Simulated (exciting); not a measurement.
# Core excitons at the Mg K edge of MgSe, part 2 of 3

Aim: the Mg K absorption edge of MgSe with the electron–hole interaction treated explicitly, and what each term of the kernel does.

exciting sodium; X-ray absorption, core-level Bethe-Salpeter equation, exchange and statically screened direct term, Tamm-Dancoff, all-electron LAPW+lo LDA.

So far. Step 3 (A richer basis for the empty states): Against the first ground state the total energy moves by -6 meV an atom and the gap by 0.00 eV.

### 4. Screening, kernels and BSE for Mg atom 3

The absorber has 4 Se at 2.57 Å (tetrahedral, site symmetry 3m).

File input.xml:

```
<input>
  <title>MgSe</title>
  <structure speciespath="." autormt="false" epslat="1.0e-5">
    <crystal>
      <basevect>7.9774168758 0.0000000000 0.0000000000</basevect>
      <basevect>-3.9887084380 6.9086456711 0.0000000000</basevect>
      <basevect>0.0000000000 0.0000000000 12.8817297652</basevect>
    </crystal>
    <species speciesfile="Se.xml" rmt="2.300">
      <atom coord="0.3333333333 0.6666666667 0.3766877600"/>
      <atom coord="0.6666666667 0.3333333333 0.8766877600"/>
    </species>
    <species speciesfile="Mg.xml" rmt="2.300">
      <atom coord="0.3333333333 0.6666666667 0.9983122400"/>
      <atom coord="0.6666666667 0.3333333333 0.4983122400"/>
    </species>
  </structure>
  <groundstate do="skip" xctype="LDA_PW" ngridk="4 4 2" rgkmax="7" gmaxvr="14" nempty="8" swidth="0.001" maxscl="100" epsengy="1e-5"/>
  <xs xstype="BSE" ngridk="4 4 2" ngridq="4 4 2" vkloff="0.097 0.273 0.493" rgkmax="7" nempty="40" gqmax="3" lmaxapwwf="5" lmaxemat="2" broad="0.01654" tevout="true">
    <energywindow intv="45.501 47.118" points="440"/>
    <screening screentype="full" nempty="67"/>
    <BSE xas="true" xasspecies="2" xasatom="1" xasedge="K" bsetype="singlet" nstlxas="1 36"/>
    <qpointset>
      <qpoint>0 0 0</qpoint>
    </qpointset>
    <plan>
      <doonly task="xsgeneigvec"/>
      <doonly task="writepmatxs"/>
      <doonly task="scrgeneigvec"/>
      <doonly task="scrwritepmat"/>
      <doonly task="screen"/>
      <doonly task="scrcoulint"/>
      <doonly task="exccoulint"/>
    </plan>
  </xs>
</input>
```

File input.xml for the last start (plan only):

```
  <plan>
    <doonly task="bse"/>
  </plan>
```

The run is started by

```bash
OMP_NUM_THREADS=1 mpirun -n 2 exciting
OMP_NUM_THREADS=2 exciting
```

Numbers of over 12 decimals in the logs are rounded to 6 here.

The log of the run:

```text
| EXCITING SODIUM started for task xsgeneigvec ( 301)                          =
One-shot GS runs for BSE calculations
One-shot GS runs for k+qmt/2 grids
Info(xsgeneigvec): Generating eigenvectors for Q-point      1
Info(xsgeneigvec): Generation of eigenvectors finished
| EXCITING SODIUM started for task writepmatxs ( 320)                          =
Info(writepmatxs): Momentum matrix elements finished
| EXCITING SODIUM started for task scrgeneigvec ( 401)                         =
One-shot GS runs for BSE calculations
One-shot GS runs for k+qmt/2 grids
Info(xsgeneigvec): Generating eigenvectors for Q-point      1
Using screening GS parameters.
Info(xsgeneigvec): Generation of eigenvectors finished
| EXCITING SODIUM started for task scrwritepmat ( 420)                         =
Info(writepmatxs): Momentum matrix elements finished
Info(scrwritepmat): Momentum matrix elements for screening finished
| EXCITING SODIUM started for task screen ( 430)                               =
Info(screenlauncher): Calculating screening for unshifted q-grid.
Info(screenlauncher): Number of q points:       8
Info(screenlauncher): lowest (partially)  unoccupied state:     27
Info(screenlauncher): highest (partially) occupied state  :     26
Info(screenlauncher): number of occupied states considered:   26
Info(screenlauncher): number of unoccupied states considered:   68
Info(screenlauncher): Starting loop over q-points
Info(screenlauncher): Screening for unshifted q-grid finished
Info(screenlauncher): Screening finished
| EXCITING SODIUM started for task scrcoulint ( 440)                           =
Info(scrcoulintlauncher): Setting up screened Coulomb interaction matrix W.
Info(scrcoulintlauncher): Using momentum transfer vectors from list :   1 to  1
Info(scrcoulintlauncher): Calculating screened Coulomb interaction matrix W
Info(scrcoulintlauncher): Momentum transfer list index: iqmt=  1
Info(scrcoulintlauncher): Momentum transfer: vqmtl=   0.000   0.000   0.000
Info(scrcoulintlauncher): Calculating RR block of W
Info(scrcoulint): Inspecting occupations...
Info(setranges_modxs): Number of non-reduced k-points:       32
Info(setranges_modxs): Number of states considered:       67
Info(setranges_modxs): Number of (partially) occupied states:        2
Info(setranges_modxs): Highest (partially) occupied states:       26
Info(setranges_modxs): Number of (partially) unoccupied states:       41
Info(setranges_modxs): Lowest (partially) unoccupied states:       27
Info(scrcoulint): Selecting transitions...
Info(select_transitions): Inspecting transitions in the  band interval:
  lowest occupied state:   1
  highest occupied state:   2
  lowest unoccupied state:  27
  highest unoccupied state:  62
  Opening gap with a scissor of:      0.000/H      0.000/eV
Info(select_transitions): Number of participating transitions:    2304
Info(scrcoulint): Size of file SCCLI will be about     0.040787 GB
Info(scrcoulint): Using q-grid
Info(scrcoulint): Number of reduced q-points:      8
Info(scrcoulint): Number of non-reduced q-points:     32
Info(scrcoulint): Calculating W(G1,G2,qr) fourier coefficients
Info(scrcoulint): Calculating W matrix elements
Info(scrcoulintlauncher): Screened coulomb interaction finished for iqmt=   1
| EXCITING SODIUM started for task exccoulint ( 441)                           =
Info(exccoulintlauncher): Setting up exchange interaction matrix V.
Info(exccoulintlauncher): Using momentum transfer vectors from list :   1 to  1
Info(exccoulintlauncher):Calculating exchange interaction matrix V
Info(exccoulintlauncher): Momentum transfer list index: iqmt=  1
Info(exccoulintlauncher): Momentum transfer: vqmtl=   0.000   0.000   0.000
Info(exccoulintlauncher): Calculating RR block of V
Info(exccoulint): Inspecting occupations...
Info(setranges_modxs): Number of non-reduced k-points:       32
Info(setranges_modxs): Number of states considered:       67
Info(setranges_modxs): Number of (partially) occupied states:        2
Info(setranges_modxs): Highest (partially) occupied states:       26
Info(setranges_modxs): Number of (partially) unoccupied states:       41
Info(setranges_modxs): Lowest (partially) unoccupied states:       27
Info(exccoulint): Selecting transitions...
Info(select_transitions): Inspecting transitions in the  band interval:
  lowest occupied state:   1
  highest occupied state:   2
  lowest unoccupied state:  27
  highest unoccupied state:  62
  Opening gap with a scissor of:      0.000/H      0.000/eV
Info(select_transitions): Number of participating transitions:    2304
Info(exccoulint): Size of file EXCLI will be about     0.040787 GB
Info(exccoulint): Generating plane wave matrix elements for momentum transfer iqmt=   1
  Timing (in seconds)	   :     771.359
Info(exccoulint): Generating V matrix elements
Info(exccoulint): Zeroing Coulomb potential at G+qmt index:  1
Info(exccoulintlauncher): Exchange interaction finished for iqmt=   1
| EXCITING SODIUM started for task bse ( 445)                                  =
Info(bselauncher): Init time:    0.686021
Info(bselauncher): Setting up and diagonalizing BSE Hamiltonian.
Info(bselauncher): Using momentum transfer vectors from list :   1 to  1
Info(bselauncher): Distributing qmt-points over   1 processes.
Info(bselauncher): BSE type: singlet
Info(bselauncher): Momentum transfer list index: iqmt=  1
Info(bselauncher): Momentum transfer: vqmtl=   0.000   0.000   0.000
Info(bse): Inspecting occupations...
Info(setranges_modxs): Number of non-reduced k-points:       32
Info(setranges_modxs): Number of states considered:       67
Info(setranges_modxs): Number of (partially) occupied states:        2
Info(setranges_modxs): Highest (partially) occupied states:       26
Info(setranges_modxs): Number of (partially) unoccupied states:       41
Info(setranges_modxs): Lowest (partially) unoccupied states:       27
Info(select_transitions): Inspecting transitions in the  band interval:
  lowest occupied state:   1
  highest occupied state:   2
  lowest unoccupied state:  27
  highest unoccupied state:  62
  Opening gap with a scissor of:      0.000/H      0.000/eV
Info(select_transitions): Number of participating transitions:    2304
Info(bse): Selecting transitions...
Info(bse):bsegap (eV):  1251.187199
Info(bse): Assembling BSE matrix
  RR/RA blocks of global BSE-Hamiltonian:
  Size of the Hamiltonian:    2304
  Number of k-points:      32
  Distributing matrix to   1 processes
  Local matrix shape   2304 x  2304
Info(bse): max local RAM needed for BSE matrices ~     0.079102 GB
Info(setup_bse_block): Setting up RR part of hamiltonian
Info(setup_bse_block): Singlet spin state
Info(bse): Diagonalizing RR Hamiltonian (TDA)
Info(bse): Invoking Lapack routine ZHEEVR
      2304 eigen solutions found in the interval:
         i1=       1 i2=    2304
Info(bse): Writing excition energies and oscillator strengths to text file.
Info(makespectrum_dist): Making spectrum using formula for coupling with time reversed AR basis.
Info(makespectrum_dist): Using formalism for vanishing momentum transfer.
Info(writederived): Writing quantities derived from the macroscopic dielectric function.
Info(bselauncher): Spectrum finished for iqmt=  1
Info(bselauncher): All done for BSE type singlet
```

Run time: 22 min. Hardware: 2 MPI ranks of Arm Neoverse V1, shared host.

Wall time by task: xsgeneigvec 6.3 s, writepmatxs 8.4 s, scrgeneigvec 5.6 s, scrwritepmat 3.8 s, screen 3.2 min, scrcoulint 4.9 min, exccoulint 13 min, bse 13 s.

The Mg K spectrum of Mg atom 3 (energy from the Kohn–Sham onset, core level to the lowest empty state found on the meshes used, 1250.15 eV; the ground-state mesh sets it, and the shifted mesh has its lowest transition 1.04 eV above it; Im ε scaled to the maximum of the singlet run; cut below the end of the band set):

| E (eV) | isotropic | ε ⊥ c | ε ∥ c |
| --- | --- | --- | --- |
| -3.5 | 0.02 | 0.02 | 0.02 |
| -3.0 | 0.03 | 0.03 | 0.03 |
| -2.5 | 0.04 | 0.04 | 0.04 |
| -2.0 | 0.05 | 0.05 | 0.05 |
| -1.5 | 0.06 | 0.06 | 0.06 |
| -1.0 | 0.10 | 0.10 | 0.10 |
| -0.5 | 0.18 | 0.18 | 0.17 |
| 0.0 | 0.40 | 0.40 | 0.39 |
| 0.5 | 0.95 | 0.95 | 0.94 |
| 1.0 | 0.77 | 0.74 | 0.83 |
| 1.5 | 0.61 | 0.57 | 0.67 |
| 2.0 | 0.64 | 0.61 | 0.71 |
| 2.5 | 0.68 | 0.71 | 0.64 |
| 3.0 | 0.65 | 0.70 | 0.54 |
| 3.5 | 0.56 | 0.61 | 0.46 |
| 4.0 | 0.45 | 0.49 | 0.37 |
| 4.5 | 0.38 | 0.39 | 0.37 |
| 5.0 | 0.38 | 0.37 | 0.41 |
| 5.5 | 0.39 | 0.38 | 0.41 |
| 6.0 | 0.40 | 0.40 | 0.40 |
| 6.5 | 0.35 | 0.34 | 0.38 |
| 7.0 | 0.32 | 0.29 | 0.38 |
| 7.5 | 0.27 | 0.25 | 0.32 |
| 8.0 | 0.31 | 0.29 | 0.36 |
| 8.5 | 0.33 | 0.33 | 0.32 |
| 9.0 | 0.34 | 0.35 | 0.32 |
| 9.5 | 0.35 | 0.37 | 0.31 |
| 10.0 | 0.37 | 0.39 | 0.33 |
| 10.5 | 0.31 | 0.33 | 0.28 |
| 11.0 | 0.29 | 0.31 | 0.24 |
| 11.5 | 0.23 | 0.24 | 0.21 |
| 12.0 | 0.20 | 0.20 | 0.19 |
| 12.5 | 0.20 | 0.21 | 0.18 |
| 13.0 | 0.23 | 0.24 | 0.21 |
| 13.5 | 0.23 | 0.23 | 0.24 |
| 14.0 | 0.23 | 0.22 | 0.26 |
| 14.5 | 0.24 | 0.23 | 0.28 |
| 15.0 | 0.25 | 0.24 | 0.28 |
| 15.5 | 0.27 | 0.24 | 0.33 |
| 16.0 | 0.26 | 0.25 | 0.27 |
| 16.5 | 0.23 | 0.24 | 0.21 |
| 17.0 | 0.21 | 0.21 | 0.20 |
| 17.5 | 0.18 | 0.19 | 0.16 |
| 18.0 | 0.19 | 0.20 | 0.16 |
| 18.5 | 0.17 | 0.17 | 0.15 |

Maxima (height): 0.6 eV (1.00), 2.6 eV (0.69), 5.8 eV (0.41), 9.9 eV (0.38) and 15.5 eV (0.27).

The Hamiltonian has 2304 rows. The lowest groups of eigenvalues and the brightest ones, on the scale above (the program counts from the shifted mesh's onset, 1.04 eV higher). Core spinors bring spin-forbidden partners, so dark means forbidden by spin or by symmetry, and the shifted mesh splits states that symmetry would keep together:

| energy (eV) | states within 10 meV | relative strength |
| --- | --- | --- |
| -0.570 | 2 | 0.0033 |
| 0.481 | 2 | 0.72 |
| 0.556 | 2 | 0.58 |
| 0.599 | 2 | 0.30 |
| 0.616 | 2 | 1.00 |
| 0.699 | 2 | 0.70 |
| 2.063 | 2 | 0.31 |
| 3.626 | 2 | 0.20 |

### 5. Independent particles

Edit input.xml of step 4 so:

```diff
@@ -21,3 +21,3 @@
     <screening screentype="full" nempty="67"/>
-    <BSE xas="true" xasspecies="2" xasatom="1" xasedge="K" bsetype="singlet" nstlxas="1 36"/>
+    <BSE xas="true" xasspecies="2" xasatom="1" xasedge="K" bsetype="IP" nstlxas="1 36"/>
     <qpointset>
@@ -26,9 +26,3 @@
     <plan>
-      <doonly task="xsgeneigvec"/>
-      <doonly task="writepmatxs"/>
-      <doonly task="scrgeneigvec"/>
-      <doonly task="scrwritepmat"/>
-      <doonly task="screen"/>
-      <doonly task="scrcoulint"/>
-      <doonly task="exccoulint"/>
+      <doonly task="bse"/>
     </plan>
```

The run is started by

```bash
OMP_NUM_THREADS=2 exciting
```

The log of the run:

```text
| EXCITING SODIUM started for task bse ( 445)                                  =
Info(bselauncher): Init time:    0.684711
Info(bselauncher): Setting up and diagonalizing BSE Hamiltonian.
Info(bselauncher): Using momentum transfer vectors from list :   1 to  1
Info(bselauncher): Distributing qmt-points over   1 processes.
Info(bselauncher): BSE type: IP
Info(bselauncher): Momentum transfer list index: iqmt=  1
Info(bselauncher): Momentum transfer: vqmtl=   0.000   0.000   0.000
Info(bse): Inspecting occupations...
Info(setranges_modxs): Number of non-reduced k-points:       32
[...]
highest unoccupied state:  62
  Opening gap with a scissor of:      0.000/H      0.000/eV
Info(select_transitions): Number of participating transitions:    2304
Info(bse): Selecting transitions...
Info(bse):bsegap (eV):  1251.187199
Info(bse): IP requested, nothing much to do
Info(bse): Writing excition energies and oscillator strengths to text file.
Info(makespectrum_dist): Making spectrum using formula for coupling with time reversed AR basis.
Info(makespectrum_dist): Using formalism for vanishing momentum transfer.
Info(writederived): Writing quantities derived from the macroscopic dielectric function.
Info(bselauncher): Spectrum finished for iqmt=  1
Info(bselauncher): All done for BSE type IP
```

Wall time 1.5 s (2 threads).

Maxima (height): 4.7 eV (0.45), 7.5 eV (0.45), 11.9 eV (0.46), 16.7 eV (0.43) and 17.4 eV (0.43); 1 lower ones aren't listed. Against the singlet run the r.m.s. difference is 68 %. Moving the earlier curve by +3.9 eV leaves 40 %. The highest maximum lies at 11.9 eV (0.46), against 0.6 eV (1.00).

### 6. Exchange alone

Edit input.xml of step 5 so:

```diff
@@ -21,3 +21,3 @@
     <screening screentype="full" nempty="67"/>
-    <BSE xas="true" xasspecies="2" xasatom="1" xasedge="K" bsetype="IP" nstlxas="1 36"/>
+    <BSE xas="true" xasspecies="2" xasatom="1" xasedge="K" bsetype="RPA" nstlxas="1 36"/>
     <qpointset>
```

The run is started by

```bash
OMP_NUM_THREADS=2 exciting
```

The log of the run:

```text
| EXCITING SODIUM started for task bse ( 445)                                  =
Info(bselauncher): Init time:    0.684761
Info(bselauncher): Setting up and diagonalizing BSE Hamiltonian.
Info(bselauncher): Using momentum transfer vectors from list :   1 to  1
Info(bselauncher): Distributing qmt-points over   1 processes.
Info(bselauncher): BSE type: RPA
Info(bselauncher): Momentum transfer list index: iqmt=  1
Info(bselauncher): Momentum transfer: vqmtl=   0.000   0.000   0.000
Info(bse): Inspecting occupations...
Info(setranges_modxs): Number of non-reduced k-points:       32
[...]
Info(setup_bse_block): Setting up RR part of hamiltonian
Info(setup_bse_block): Using RPA approximation
Info(bse): Diagonalizing RR Hamiltonian (TDA)
Info(bse): Invoking Lapack routine ZHEEVR
      2304 eigen solutions found in the interval:
         i1=       1 i2=    2304
Info(bse): Writing excition energies and oscillator strengths to text file.
Info(makespectrum_dist): Making spectrum using formula for coupling with time reversed AR basis.
Info(makespectrum_dist): Using formalism for vanishing momentum transfer.
Info(writederived): Writing quantities derived from the macroscopic dielectric function.
Info(bselauncher): Spectrum finished for iqmt=  1
Info(bselauncher): All done for BSE type RPA
```

It took 14 s on 2 threads.

Maxima (height): 4.8 eV (0.45), 7.5 eV (0.45), 11.9 eV (0.46), 16.7 eV (0.43) and 17.4 eV (0.43); 1 lower ones aren't listed. The spectrum is that of the independent-particle run within 1 %.

### 7. Local-field cutoff

Changed against the first singlet run: cutoff of the screened term (bohr⁻¹) from 3 to 4.

Edit input.xml of step 6 so:

```diff
@@ -18,6 +18,6 @@
   <groundstate do="skip" xctype="LDA_PW" ngridk="4 4 2" rgkmax="7" gmaxvr="14" nempty="8" swidth="0.001" maxscl="100" epsengy="1e-5"/>
-  <xs xstype="BSE" ngridk="4 4 2" ngridq="4 4 2" vkloff="0.097 0.273 0.493" rgkmax="7" nempty="40" gqmax="3" lmaxapwwf="5" lmaxemat="2" broad="0.01654" tevout="true">
+  <xs xstype="BSE" ngridk="4 4 2" ngridq="4 4 2" vkloff="0.097 0.273 0.493" rgkmax="7" nempty="40" gqmax="4" lmaxapwwf="5" lmaxemat="2" broad="0.01654" tevout="true">
     <energywindow intv="45.501 47.118" points="440"/>
     <screening screentype="full" nempty="67"/>
-    <BSE xas="true" xasspecies="2" xasatom="1" xasedge="K" bsetype="RPA" nstlxas="1 36"/>
+    <BSE xas="true" xasspecies="2" xasatom="1" xasedge="K" bsetype="singlet" nstlxas="1 36"/>
     <qpointset>
@@ -26,3 +26,5 @@
     <plan>
-      <doonly task="bse"/>
+      <doonly task="xsgeneigvec"/>
+      <doonly task="screen"/>
+      <doonly task="scrcoulint"/>
     </plan>
```

File input.xml for the exchange start (cutoff and plan only):

```
  gqmax="3"
  <plan>
    <doonly task="exccoulint"/>
  </plan>
```

The run is started by

```bash
OMP_NUM_THREADS=1 mpirun -n 2 exciting
OMP_NUM_THREADS=1 mpirun -n 2 exciting
```

The log of the run:

```text
| EXCITING SODIUM started for task xsgeneigvec ( 301)                          =
One-shot GS runs for BSE calculations
One-shot GS runs for k+qmt/2 grids
Info(xsgeneigvec): Generating eigenvectors for Q-point      1
Info(xsgeneigvec): Generation of eigenvectors finished
| EXCITING SODIUM started for task screen ( 430)                               =
Info(screenlauncher): Calculating screening for unshifted q-grid.
Info(screenlauncher): Number of q points:       8
Info(screenlauncher): lowest (partially)  unoccupied state:     27
Info(screenlauncher): highest (partially) occupied state  :     26
Info(screenlauncher): number of occupied states considered:   26
Info(screenlauncher): number of unoccupied states considered:   68
Info(screenlauncher): Starting loop over q-points
Info(screenlauncher): Screening for unshifted q-grid finished
Info(screenlauncher): Screening finished
| EXCITING SODIUM started for task scrcoulint ( 440)                           =
Info(scrcoulintlauncher): Setting up screened Coulomb interaction matrix W.
Info(scrcoulintlauncher): Using momentum transfer vectors from list :   1 to  1
Info(scrcoulintlauncher): Calculating screened Coulomb interaction matrix W
Info(scrcoulintlauncher): Momentum transfer list index: iqmt=  1
Info(scrcoulintlauncher): Momentum transfer: vqmtl=   0.000   0.000   0.000
Info(scrcoulintlauncher): Calculating RR block of W
Info(scrcoulint): Inspecting occupations...
Info(setranges_modxs): Number of non-reduced k-points:       32
Info(setranges_modxs): Number of states considered:       67
Info(setranges_modxs): Number of (partially) occupied states:        2
Info(setranges_modxs): Highest (partially) occupied states:       26
Info(setranges_modxs): Number of (partially) unoccupied states:       41
Info(setranges_modxs): Lowest (partially) unoccupied states:       27
Info(scrcoulint): Selecting transitions...
Info(select_transitions): Inspecting transitions in the  band interval:
  lowest occupied state:   1
  highest occupied state:   2
  lowest unoccupied state:  27
  highest unoccupied state:  62
  Opening gap with a scissor of:      0.000/H      0.000/eV
Info(select_transitions): Number of participating transitions:    2304
Info(scrcoulint): Size of file SCCLI will be about     0.040787 GB
Info(scrcoulint): Using q-grid
Info(scrcoulint): Number of reduced q-points:      8
Info(scrcoulint): Number of non-reduced q-points:     32
Info(scrcoulint): Calculating W(G1,G2,qr) fourier coefficients
Info(scrcoulint): Calculating W matrix elements
Info(scrcoulintlauncher): Screened coulomb interaction finished for iqmt=   1
| EXCITING SODIUM started for task exccoulint ( 441)                           =
Info(exccoulintlauncher): Setting up exchange interaction matrix V.
Info(exccoulintlauncher): Using momentum transfer vectors from list :   1 to  1
Info(exccoulintlauncher):Calculating exchange interaction matrix V
Info(exccoulintlauncher): Momentum transfer list index: iqmt=  1
Info(exccoulintlauncher): Momentum transfer: vqmtl=   0.000   0.000   0.000
Info(exccoulintlauncher): Calculating RR block of V
Info(exccoulint): Inspecting occupations...
Info(setranges_modxs): Number of non-reduced k-points:       32
Info(setranges_modxs): Number of states considered:       67
Info(setranges_modxs): Number of (partially) occupied states:        2
Info(setranges_modxs): Highest (partially) occupied states:       26
Info(setranges_modxs): Number of (partially) unoccupied states:       41
Info(setranges_modxs): Lowest (partially) unoccupied states:       27
Info(exccoulint): Selecting transitions...
Info(select_transitions): Inspecting transitions in the  band interval:
  lowest occupied state:   1
  highest occupied state:   2
  lowest unoccupied state:  27
  highest unoccupied state:  62
  Opening gap with a scissor of:      0.000/H      0.000/eV
Info(select_transitions): Number of participating transitions:    2304
Info(exccoulint): Size of file EXCLI will be about     0.040787 GB
```

Wall time 27 min (2 MPI ranks).

The run was cut off at its time limit.

(Part 2 of 3 ends here.)

[Banner, clock and machine lines of the logs are left out without a mark of their own.]

[Logs are printed without paths, hosts, clocks, repeated set-up lines and the standing remarks that a program may print on its own settings, such as how far it seeks lower states.]

[Hosts, paths, dates, database ids (printed as entryN), source tags and the programs' standing remarks are cut or masked in the printed files.]
